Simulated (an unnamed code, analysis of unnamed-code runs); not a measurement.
# Charge state +1 of V_S (site 1) in Li9S3N (Pm-3m)

Wanted: the geometry of V_S (site 1) at charge +1 in Li9S3N (Pm-3m), and the states that it brings. We take a cell of 208 host atoms with 1 S taken out.

Calculated with the unnamed code; plane-wave PAW DFT, PBEsol; relaxation and single points of a defect supercell at fixed charge in a uniform background.

## (1) Starting point

The cell holds 207 atoms: 144 Li, 47 S and 16 N. Its edges and angles: a = 15.428 Å, b = 15.428 Å, c = 15.428 Å, α = 60.0°, β = 60.0°, γ = 60.0°. It derives from Li9S3N (space group Pm-3m). Nearest the centre at fractional (0.250, 0.500, 0.750): Li33 at 2.48 Å, Li80 at 2.48 Å, Li94 at 2.48 Å, Li35 at 2.48 Å, Li44 at 2.48 Å, Li89 at 2.48 Å, Li83 at 2.48 Å, Li30 at 2.48 Å. The cell carries charge +1.

Screening for the image-charge correction: ε∞ = 4.54, ε0 = 11.18, from a response run on this crystal (DFPT, PBEsol) at that run's own cell.

The cell's shortest repeat is 15.4 Å.

Spin is on, and the cell's moment is fixed at 1 μB.

## (2) Relaxing the atoms, PBEsol

Random displacements of about 0.08 Å break the site symmetry at the start, so that the relaxation can reach a distorted minimum if there is one. Forces are taken at the zone centre alone. The cell holds 1 electron fewer than the neutral one, with a uniform background that keeps it neutral on the whole. The electron count is odd, so at least one spin is unpaired; this run locks the moment at 1 μB.

File qp1_M1.relax_smeared/input.yaml:

```yaml
crystal:
  lattice:
    - [0.0, 5.45472802, 5.45472802]
    - [5.45472802, 0.0, 5.45472802]
    - [5.45472802, 5.45472802, 0.0]
  atoms:
    - { symbol: Li, position: [0.10848137, 0.6745559, 0.10848137] }
    - { symbol: Li, position: [0.60848137, 0.1745559, 0.60848137] }
    - { symbol: Li, position: [0.10848137, 0.10848137, 0.10848137] }
    - { symbol: Li, position: [0.60848137, 0.60848137, 0.60848137] }
    - { symbol: Li, position: [0.39151863, 0.39151863, 0.39151863] }
    - { symbol: Li, position: [0.89151863, 0.89151863, 0.89151863] }
    - { symbol: Li, position: [0.39151863, 0.8254441, 0.39151863] }
    - { symbol: Li, position: [0.89151863, 0.3254441, 0.89151863] }
    - { symbol: Li, position: [0.3254441, 0.89151863, 0.89151863] }
    - { symbol: Li, position: [0.8254441, 0.39151863, 0.39151863] }
    - { symbol: Li, position: [0.10848137, 0.10848137, 0.6745559] }
    - { symbol: Li, position: [0.60848137, 0.60848137, 0.1745559] }
    - { symbol: Li, position: [0.25, 0.25, 0.25] }
    - { symbol: Li, position: [0.75, 0.75, 0.75] }
    - { symbol: Li, position: [0.1745559, 0.60848137, 0.60848137] }
    - { symbol: Li, position: [0.6745559, 0.10848137, 0.10848137] }
    - { symbol: Li, position: [0.39151863, 0.39151863, 0.8254441] }
    - { symbol: Li, position: [0.89151863, 0.89151863, 0.3254441] }
    - { symbol: S, position: [0.0, 0.0, 0.5] }
    - { symbol: S, position: [0.5, 0.5, 0.0] }
    - { symbol: S, position: [0.0, 0.5, 0.5] }
    - { symbol: S, position: [0.5, 0.0, 0.0] }
    - { symbol: S, position: [0.0, 0.5, 0.0] }
    - { symbol: S, position: [0.5, 0.0, 0.5] }
    - { symbol: "N", position: [0.0, 0.0, 0.0] }
    - { symbol: "N", position: [0.5, 0.5, 0.5] }
  supercell: [2, 2, 2]
  defects: [{ vacancy: 101 }]
total_charge: 1
basis:
  ecutwfc: 420
  xc_grid: 2
hamiltonian:
  xc: pbesol
kpoints:
  mp_grid: { grid: [1, 1, 1] }
magnetization:
  spin_polarized: true
  initial_magnetization: 1
  spin_locking: { lock_magnetization: hard }
scf:
  occupations: { method: fermi_dirac, width: 0.01 }
  max_iter: 60
output:
  forces: true
  charged_corrections: { epsilon: 4.54, static_epsilon: 11.18 }
relax:
  f_tol: 0.01
  max_steps: 80
  random_displacement: { amplitude: 0.08, seed: 7 }
checkpoint:
  write: "../qp1_M1.relax_smeared.run"
  compress: false
  write_wavefunctions: true
  write_every: 100000
```

On the command line:

```console
$ dft run input.yaml --threads 4 --pin off --max-ram 15073MiB --backend cpu --events-out ev --progress --plain --runs-dir out
```

Numbers of over 12 decimals in the logs are rounded to 6 here.

The log of the run:

```text
[... repeated set-up lines and file paths are left out, and long positions are rounded to six places ...]
Engine: dft, aarch64-unknown-linux-gnu
Pseudopotentials: kind: paw
Pseudopotential: Li, paw, valence charge 3, recommended cutoff 420 eV (normal), Li.paw
Pseudopotential: S, paw, valence charge 6, recommended cutoff 420 eV (normal), S.paw
Pseudopotential: N, paw, valence charge 5, recommended cutoff 420 eV (normal), N.paw
Functional definition: PBEsol
  exchange = pbesol_x
  correlation = pbesol_c
Crystal: 207 atoms, lattice volume = 2596.805 Å³
Basis set: ecut = 420 eV, 50701 PW (Γ), exchange–correlation on 216×216×216 points (8 copies of the dense FFT grid, shifted against one another)
Bands: 604, of which v1, the nominal top of the filled ones, is band 397 counted from 1 (396 counted from 0)
Symmetry: 1 space group operations
k-points: 1
Non-local potential: Li, projectors of the file, l = 0: 3, l = 1: 2, l = 2: 1
Non-local potential: S, projectors of the file, l = 0: 2, l = 1: 2, l = 2: 2
Non-local potential: N, projectors of the file, l = 0: 2, l = 1: 2, l = 2: 1
PAW form: soft (Blöchl's): semilocal exchange-correlation on the pseudo side does not see the compensation charge
PAW frozen core: S, regenerated for the run's functional, and the local potential with it (the file was generated under x = pbe(κ = 0.804, μ = 0.219515), c = pbe(β = 0.066725))
PAW frozen core: N, regenerated for the run's functional, and the local potential with it (the file was generated under x = pbe(κ = 0.804, μ = 0.219515), c = pbe(β = 0.066725))
PAW one-centre angular grid: Li, 110 points (default); XC on 64 Gauss nodes
PAW one-centre angular grid: S, 110 points (default); XC on 64 Gauss nodes
PAW one-centre angular grid: N, 110 points (default); XC on 64 Gauss nodes
Initial density: superposition of atomic densities (chi_scale 0.1, normalization cell, long waves kept (reshape's long-wave potential 0.23 eV rms))
Starting moments: Σ|m| = 1 μB on 207 of 207 sites
Initial wavefunctions: pseudopotential atomic-orbital guess
Functional: x = pbesol(κ = 0.804, μ = 0.123457), c = pbesol(β = 0.046)
SCF iter   1: F=—  HF=-77125.206924 eV  |F-HF|=—  |Δ(HF+E_count)|=         —  Δρ=2.14e-2 (↑2.08e-2 ↓2.14e-2)  dr2=1.02e2  dr2_m=3.22e-2  M=1.000 μB ∫|m|=1.010 μB  β_m=0.30  ethr=3.10e-3  ⟨swp⟩=5.0  Hψ=4682  notcnv=0  defer=350
preconditioner: auto → Resta (q_TF=auto, 2.239 Å⁻¹)  ε∞=3.3  [insulator: Δε(μ)=0.852 eV  Ē_g=10.710 eV  σ=0.010 eV  W_gap=1.00  n_scr=530 (ndim 8)  ℏωp=16.4 eV  f_vac=0.000  D(μ)=0.00/eV (n_scr^D=0)  ε∞_Penn≈3.3]
spin=Collinear: Resta preconditioning applied to the charge; magnetization (m = ρ↑ − ρ↓) channel mixes plain (no charge-response kernel on spin).
SCF iter   2: F=—  HF=-77104.670047 eV  |F-HF|=—  |Δ(HF+E_count)|=    2.05e1  Δρ=1.26e-2 (↑1.21e-2 ↓1.26e-2)  dr2=3.01e1  dr2_m=1.78e-2  M=1.000 μB ∫|m|=1.013 μB  β_m=0.43  ethr=3.10e-3  ⟨swp⟩=2.0  Hψ=1908  notcnv=0  defer=402
SCF iter   3: F=—  HF=-77097.145503 eV  |F-HF|=—  |Δ(HF+E_count)|=    7.52e0  Δρ=6.57e-3 (↑6.39e-3 ↓6.57e-3)  dr2=6.21e0  dr2_m=3.85e-3  M=1.000 μB ∫|m|=1.027 μB  β_m=0.62  ethr=3.10e-3  ⟨swp⟩=2.0  Hψ=948  notcnv=0  defer=402
SCF iter   4: F=—  HF=-77095.476663 eV  |F-HF|=—  |Δ(HF+E_count)|=    1.67e0  Δρ=1.10e-3 (↑1.10e-3 ↓1.10e-3)  dr2=1.57e-1  dr2_m=7.33e-5  M=1.000 μB ∫|m|=1.048 μB  β_m=0.73  ethr=7.84e-4  ⟨swp⟩=2.0  Hψ=1808  notcnv=0  defer=402
SCF iter   5: F=—  HF=-77095.509988 eV  |F-HF|=—  |Δ(HF+E_count)|=   3.33e-2  Δρ=7.45e-4 (↑7.34e-4 ↓7.45e-4)  dr2=6.70e-2  dr2_m=1.19e-5  M=1.000 μB ∫|m|=1.050 μB  β_m=0.65  ethr=1.98e-5  ⟨swp⟩=2.5  Hψ=1229  notcnv=0  defer=402
SCF iter   6: F=—  HF=-77095.503957 eV  |F-HF|=—  |Δ(HF+E_count)|=   6.03e-3  Δρ=2.75e-4 (↑2.71e-4 ↓2.75e-4)  dr2=8.30e-3  dr2_m=3.63e-6  M=1.000 μB ∫|m|=1.050 μB  β_m=0.69  ethr=8.45e-6  ⟨swp⟩=2.0  Hψ=1230  notcnv=0  defer=402
SCF iter   7: F=—  HF=-77095.505297 eV  |F-HF|=—  |Δ(HF+E_count)|=   1.34e-3  Δρ=5.80e-5 (↑5.80e-5 ↓5.74e-5)  dr2=4.40e-4  dr2_m=1.50e-7  M=1.000 μB ∫|m|=1.049 μB  β_m=0.78  ethr=1.05e-6  ⟨swp⟩=2.0  Hψ=1227  notcnv=0  defer=402
SCF iter   8: F=—  HF=-77095.505465 eV  |F-HF|=—  |Δ(HF+E_count)|=   1.68e-4  Δρ=3.81e-5 (↑3.73e-5 ↓3.81e-5)  dr2=1.88e-4  dr2_m=5.10e-8  M=1.000 μB ∫|m|=1.049 μB  β_m=0.66  ethr=5.55e-8  ⟨swp⟩=2.0  Hψ=1617  notcnv=0  defer=402
SCF iter   9: F=—  HF=-77095.505448 eV  |F-HF|=—  |Δ(HF+E_count)|=   1.75e-5  Δρ=9.95e-6 (↑9.84e-6 ↓9.95e-6)  dr2=1.42e-5  dr2_m=1.17e-8  M=1.000 μB ∫|m|=1.049 μB  β_m=0.69  ethr=2.38e-8  ⟨swp⟩=2.0  Hψ=1215  notcnv=0  defer=402
SCF iter  10: F=-77095.505448 eV  HF=-77095.505448 eV  |F-HF|=1.66e-7  |Δ(HF+E_count)|=   6.76e-7  Δρ=2.44e-6 (↑2.41e-6 ↓2.44e-6)  dr2=8.47e-7  dr2_m=1.82e-9  M=1.000 μB ∫|m|=1.049 μB  ethr=3.15e-10  ⟨swp⟩=3.0  Hψ=2418  notcnv=0
SCF 1 converged in 10 iterations: F = -77095.505448 eV  dr2 = 8.47e-7
  greatest PAW one-centre occupation: 1.000 electrons in one spin orbital (limit 2), on the Li atom at site 16 (counted from 0), in its partial waves of l = 0
relax step   1: F+E_penalty+E_count = -77095.50544824 eV  Δ(F+E_penalty+E_count) = +0.000e0 eV  max|allowed force component| = 8.843e-1 eV/Å  Δτ_max = 0.0000 Å  (10 SCF iters, dr2 threshold 2.50e-6 eV, accepted)
[... the SCF cycles and remarks between the steps are left out from here to the last step ...]
relax step   2: F+E_penalty+E_count = -77097.89651975 eV  Δ(F+E_penalty+E_count) = -2.391e0 eV  max|allowed force component| = 4.337e-1 eV/Å  Δτ_max = 0.1982 Å  (6 SCF iters, dr2 threshold 4.89e-5 eV, accepted)
relax step   3: F+E_penalty+E_count = -77098.74913355 eV  Δ(F+E_penalty+E_count) = -8.526e-1 eV  max|allowed force component| = 2.221e-2 eV/Å  Δτ_max = 0.0901 Å  (7 SCF iters, dr2 threshold 1.18e-5 eV, accepted)
SCF iter   1: F=—  HF=-77098.753807 eV  |F-HF|=—  |Δ(HF+E_count)|=         —  Δρ=2.26e-4 (↑2.12e-4 ↓2.26e-4)  dr2=4.93e-3  dr2_m=4.61e-6  M=1.000 μB ∫|m|=1.052 μB  β_m=0.30  ethr=1.20e-5  ⟨swp⟩=6.0  Hψ=2975  notcnv=0  defer=405
SCF iter   2: F=—  HF=-77098.753473 eV  |F-HF|=—  |Δ(HF+E_count)|=   3.34e-4  Δρ=1.58e-4 (↑1.48e-4 ↓1.58e-4)  dr2=2.22e-3  dr2_m=2.41e-6  M=1.000 μB ∫|m|=1.052 μB  β_m=0.61  ethr=6.21e-7  ⟨swp⟩=1.0  Hψ=1390  notcnv=0  defer=405
SCF iter   3: F=—  HF=-77098.753346 eV  |F-HF|=—  |Δ(HF+E_count)|=   1.27e-4  Δρ=4.09e-5 (↑3.99e-5 ↓4.09e-5)  dr2=1.96e-4  dr2_m=6.07e-8  M=1.000 μB ∫|m|=1.052 μB  β_m=0.57  ethr=2.80e-7  ⟨swp⟩=2.0  Hψ=1211  notcnv=0  defer=405
SCF iter   4: F=—  HF=-77098.753310 eV  |F-HF|=—  |Δ(HF+E_count)|=   3.63e-5  Δρ=1.29e-5 (↑1.26e-5 ↓1.29e-5)  dr2=2.09e-5  dr2_m=1.19e-8  M=1.000 μB ∫|m|=1.051 μB  β_m=0.63  ethr=2.48e-8  ⟨swp⟩=2.0  Hψ=1214  notcnv=0  defer=405
SCF iter   5: F=—  HF=-77098.753236 eV  |F-HF|=—  |Δ(HF+E_count)|=   7.40e-5  Δρ=3.26e-6 (↑3.14e-6 ↓3.26e-6)  dr2=1.08e-6  dr2_m=3.14e-9  M=1.000 μB ∫|m|=1.051 μB  β_m=0.79  ethr=2.63e-9  ⟨swp⟩=2.0  Hψ=1214  notcnv=0  defer=405
SCF iter   6: F=—  HF=-77098.753236 eV  |F-HF|=—  |Δ(HF+E_count)|=   5.11e-7  Δρ=1.46e-6 (↑1.45e-6 ↓1.46e-6)  dr2=2.61e-7  dr2_m=4.86e-10  M=1.000 μB ∫|m|=1.052 μB  β_m=0.73  ethr=1.37e-10  ⟨swp⟩=2.0  Hψ=1596  notcnv=0  defer=405
SCF iter   7: F=-77098.753236 eV  HF=-77098.753236 eV  |F-HF|=3.66e-8  |Δ(HF+E_count)|=   5.60e-9  Δρ=7.12e-7 (↑6.88e-7 ↓7.12e-7)  dr2=5.95e-8  dr2_m=1.56e-10  M=1.000 μB ∫|m|=1.052 μB  ethr=1.26e-11  ⟨swp⟩=3.0  Hψ=2420  notcnv=0
SCF 4 converged in 7 iterations: F = -77098.753236 eV  dr2 = 5.95e-8
relax step   4: F+E_penalty+E_count = -77098.75323642 eV  Δ(F+E_penalty+E_count) = -4.103e-3 eV  max|allowed force component| = 3.069e-3 eV/Å  Δτ_max = 0.0159 Å  (7 SCF iters, accepted)
NSCF: frozen V_eff on 1 k-points
the search or the solves at the SCF's close may have found levels that the self-consistency loop had missed (the run counts none). By its estimate they hold under 1e-12 electrons; where the run keeps them, the occupations were computed again with them
the band table was solved once a step of the walk had ended and its energy, with any forces and stress, was formed, with the checks that follow a solve (4867 applications of the Hamiltonian). They found nothing against the state; [...]
SCF converged after 7 iterations
Stability checked in part: among states of this total moment the steps that led to this state did not find it unstable. No probe was made; neither looks for a lower state of another moment (fixed_total_moment; see scf.lower_state_search)
Magnetization: 1.0000 μB (397.0000 up, 396.0000 down)
Absolute magnetization: 1.0516 μB (∫|ρ↑−ρ↓|, with the PAW one-centre terms)
Spin contamination: 0.0038 ħ² per cell (⟨S²⟩ above its minimum at these occupations)
Per-site moments (μB) at R_I (Å): [(8.433009291277635e-5, 0.854980), (-5.385723186626381e-6, 0.843634), (1.7241001373829886e-5, 0.842736), [... 204 left out ...]
Free energy (F): -77098.753236 eV
Harris-Foulkes:  -77098.753236 eV  (|F-HF|=3.66e-8)
Internal energy: -77098.753236 eV  (E = F + TS)
E sigma→0 (E₀):  -77098.753236 eV
Fermi energy:    4.810487 (↑ 5.191086, ↓ 4.446443) eV
--- Per-component energies (eV) ---
  E_band       = -11929.957017
  E_kinetic    = 10394.406315
  E_local      = -25842.968913  (includes V_loc(G=0)·N_el)
  E_nonlocal   = -2700.429627
  E_hartree    = 7937.999926
  E_xc         = -7096.776765
  E_vxc        = -7437.386463  (∫ρ·V_xc dr)
  E_paw        = -32237.180268  (= ΣΔE_a)
  E_vpaw       = -2219.573626  (= ΣTr[D̂ρ^β])
  E_aug_tail   = 0.004256  (compensation charges beyond the density's cutoff)
  E_ewald      = -27557.169360
  E_core_change = 3.361198  (= ΣΔE_core)
  E_smearing   = -0.000000  (= −TS)
  E_closure    = 0.000000  (closes the sum)
  E_deformation_potential = 13.954380  (in the stress; not in F)
  Σ components = -77098.753236   (vs F -77098.753236, Δ=0.00e0)
--- Forces (eV/Å), atoms counted from 1 ---
  atom   1  Li     0.00012914    -0.00046232     0.00008403
  atom   2  Li    -0.00032463    -0.00047304     0.00079551
  [... 27 atoms left out ...]
  atom  30  Li     0.00039623     0.00107165     0.00088813
  [... 2 atoms left out ...]
  atom  33  Li    -0.00023874    -0.00306876     0.00015014
  [... 1 atom left out ...]
  atom  35  Li     0.00096146     0.00143238     0.00012984
  [... 4 atoms left out ...]
  atom  40  Li     0.00081110     0.00215514    -0.00027921
  [... 3 atoms left out ...]
  atom  44  Li     0.00025362     0.00097908     0.00067422
  [... 35 atoms left out ...]
  atom  80  Li     0.00029986     0.00224085     0.00076071
  [... 2 atoms left out ...]
  atom  83  Li    -0.00190268    -0.00085272    -0.00053696
  [... 5 atoms left out ...]
  atom  89  Li    -0.00071971    -0.00070942     0.00116715
  [... 1 atom left out ...]
  atom  91  Li     0.00016522    -0.00135500     0.00080035
  [... 2 atoms left out ...]
  atom  94  Li     0.00045554    -0.00140380    -0.00029169
  [... 113 atoms left out ...]
  max |Σ_I F_I| component: 1.99e-5 eV/Å
--- Charged-cell corrections in eV (Makov–Payne, q = +1.000 e, ε = 11.180) ---
  F (periodic)     = -77098.753236  (uncorrected; the corrections below are reported, never added to it)
  E_corr1          = +0.135323  (monopole, q²α_M/2εL)
  F Makov-Payne    = -77098.617913  (F + E_corr1; no measured alignment; for a localised charge, not one spread in a band: unchecked)
  no potential alignment in this run, which stands beside a crystal: run the host's input off dft write-host-input, and read the two finished runs by dft place-levels (neither reads a slab, a wire or a sheet, whose cell leaves a vacuum)
--- Band table (eV) ---
  k-point 0 ↑: bands = ["-41.6359", "-41.6351", "-41.6185", "-41.6184", [... 596 left out ...] "11.3306", "11.5233", "11.5906", "11.5907"]
  k-point 0 ↓: bands = ["-41.6260", "-41.6252", "-41.6179", "-41.6178", [... 596 left out ...] "11.3367", "11.5355", "11.6070", "11.6284"]
--- Relaxed structure (4 steps of the walk, 4 accepted, 0 SCFs on fresh bases) ---
  F+E_penalty+E_count = -77098.75323642 eV   max|allowed force component| = 3.069e-3 eV/Å
  atoms:
    - { symbol: Li, position: [0.052716, 0.335555, 0.055490] }
    - { symbol: Li, position: [0.303950, 0.087855, 0.304228] }
    [... 27 atoms left out ...]
    - { symbol: Li, position: [0.307602, 0.294676, 0.807798] }
    [... 2 atoms left out ...]
    - { symbol: Li, position: [0.192614, 0.409898, 0.692844] }
    [... 1 atom left out ...]
    - { symbol: Li, position: [0.159806, 0.442571, 0.955314] }
    [... 4 atoms left out ...]
    - { symbol: Li, position: [0.383497, 0.366654, 0.883566] }
    [... 3 atoms left out ...]
    - { symbol: Li, position: [0.455243, 0.442530, 0.659994] }
    [... 35 atoms left out ...]
    - { symbol: Li, position: [0.307398, 0.590292, 0.807644] }
    [... 2 atoms left out ...]
    - { symbol: Li, position: [0.192409, 0.705498, 0.692670] }
    [... 5 atoms left out ...]
    - { symbol: Li, position: [0.044666, 0.557664, 0.840473] }
    [... 1 atom left out ...]
    - { symbol: Li, position: [0.116564, 0.633498, 0.616798] }
    [... 2 atoms left out ...]
    - { symbol: Li, position: [0.340240, 0.557625, 0.545026] }
    [... 113 atoms left out ...]
```

It took 6.4 min on 4 threads of Arm Neoverse V1, shared host; peak memory 8.1 GiB; 25 min of CPU time.

The steps of the relaxation:

```
step  energy less that of the first step (eV)  largest force component (eV/Å)
   1                                   0.0000                          0.8843
   2                                  -2.3911                          0.4337
   3                                  -3.2437                          0.0222
   4                                  -3.2478                          0.0031
```

The atoms that moved most (Å, from the sites as typed, ahead of the random displacement, the mean shift of all atoms taken out):

```
atom      dx      dy      dz  length
Li91   0.000  -0.184  -0.001   0.184
Li40  -0.001   0.184   0.000   0.184
Li83   0.069  -0.073   0.068   0.122
Li30  -0.069   0.073  -0.069   0.122
Li89   0.069  -0.072  -0.068   0.121
Li44  -0.068   0.071   0.067   0.119
Li94  -0.067  -0.071   0.068   0.119
Li35   0.066   0.070  -0.068   0.118
```

The largest force component ends at 0.0031 eV/Å, within the tolerance of 0.01 eV/Å. The energy fell by 3.25 eV, counted from the randomly displaced start.

Neighbours of the ideal centre at the end:

```
atom  distance (Å)
Li33         2.594
Li94         2.599
Li44         2.602
Li30         2.602
Li35         2.603
Li80         2.603
Li89         2.603
Li83         2.605
```

[end of part 1 of 2]

[Logs are printed without paths, hosts, clocks, repeated set-up lines and the standing remarks that a program may print on its own settings, such as how far it seeks lower states.]

[Hosts, paths, dates, database ids (printed as entryN), source tags and the programs' standing remarks are cut or masked in the printed files.]

[A defect's name tells the site on which it was built; relaxed atoms can leave that site.]

[For some hosts the program warned that the k-mesh of the response run may be too coarse for force constants and the static dielectric constant; such warnings are not shown here.]
